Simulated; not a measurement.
```cif
data_nio2
_symmetry_space_group_name_H-M 'P-3m1'
_symmetry_Int_Tables_number 164
_cell_length_a 2.7843
_cell_length_b 2.7843
_cell_length_c 4.9199
_cell_angle_alpha 90.000
_cell_angle_beta 90.000
_cell_angle_gamma 120.000
_cell_volume 33.03
loop_
_atom_site_label
_atom_site_type_symbol
_atom_site_symmetry_multiplicity
_atom_site_Wyckoff_symbol
_atom_site_fract_x
_atom_site_fract_y
_atom_site_fract_z
_atom_site_occupancy
Ni1 Ni 1 b 0.00000 0.00000 0.50000 1
O1 O 2 d 0.66667 0.33333 0.68965 1
_calc_subject 'Lattice dynamics of NiO2 (P-3m1)'
_calc_method 'DFT PBEsol, scalar-relativistic, plane waves, PAW'
_calc_program 'unnamed code'
_calc_settings_of_one_run 'cutoff 420 eV, 12×12×6 k-mesh, 3×3×2 q-mesh, fixed occupations'
_calc_cost '1 run, 26 min in all on 4 threads of Arm Neoverse N1, shared host (the runs of this entry)'
_calc_notes 'This run has no spin polarisation, although Ni can carry a moment. The program’s warnings: phonon interpolation lacks quadrupole term. The program warns that the interpolation holds no quadrupole term, so branches close to Γ can be off in this crystal. With the macroscopic field of the longitudinal modes the top of the zone-centre spectrum lies at 657 cm⁻¹, against 653 cm⁻¹ without it. The q mesh stands for a supercell only 8.4 Å across, so branches between the solved wavevectors are rough. These are harmonic frequencies at zero temperature: anharmonic shifts, linewidths and thermal expansion are left out.'
_calc_space_group_within_0p01_a 'P-3m1'
_calc_volume_per_atom '11.0 Å³'
_calc_gap_on_the_k_mesh '1.05 eV'
_calc_highest_optical_mode_at_the_zone_centre_no_lo_to_term '653 cm⁻¹'
_calc_top_of_the_zone_centre_spectrum_with_the_field '657 cm⁻¹'
_calc_lowest_optical_zone_centre_mode '497 cm⁻¹'
_calc_mean_high_frequency_dielectric_constant '10.2'
_calc_mean_static_dielectric_constant '12.2'
_calc_largest_born_charge_third_of_the_trace '2.63 e'
_calc_lowest_mode_on_the_q_mesh_acoustic_modes_at_gamma_apart '10.2 cm⁻¹'
_calc_highest_frequency_on_the_path_or_at_a_solved_wavevector '659 cm⁻¹'
_calc_zero_point_energy_per_atom '85.1 meV'
_calc_heat_capacity_at_300_k '16.7 J/(mol atoms K)'
_calc_vibrational_entropy_at_300_k '13.1 J/(mol atoms K)'
_calc_debye_temperature_second_moment '903 K'
_calc_imaginary_modes_on_the_3x3x2_q_mesh 'none'
```

[Logs are printed without paths, hosts, clocks, repeated set-up lines and the standing remarks that a program may print on its own settings, such as how far it seeks lower states.]

[Hosts, paths, dates, database ids (printed as entryN), source tags and the programs' standing remarks are cut or masked in the printed files.]
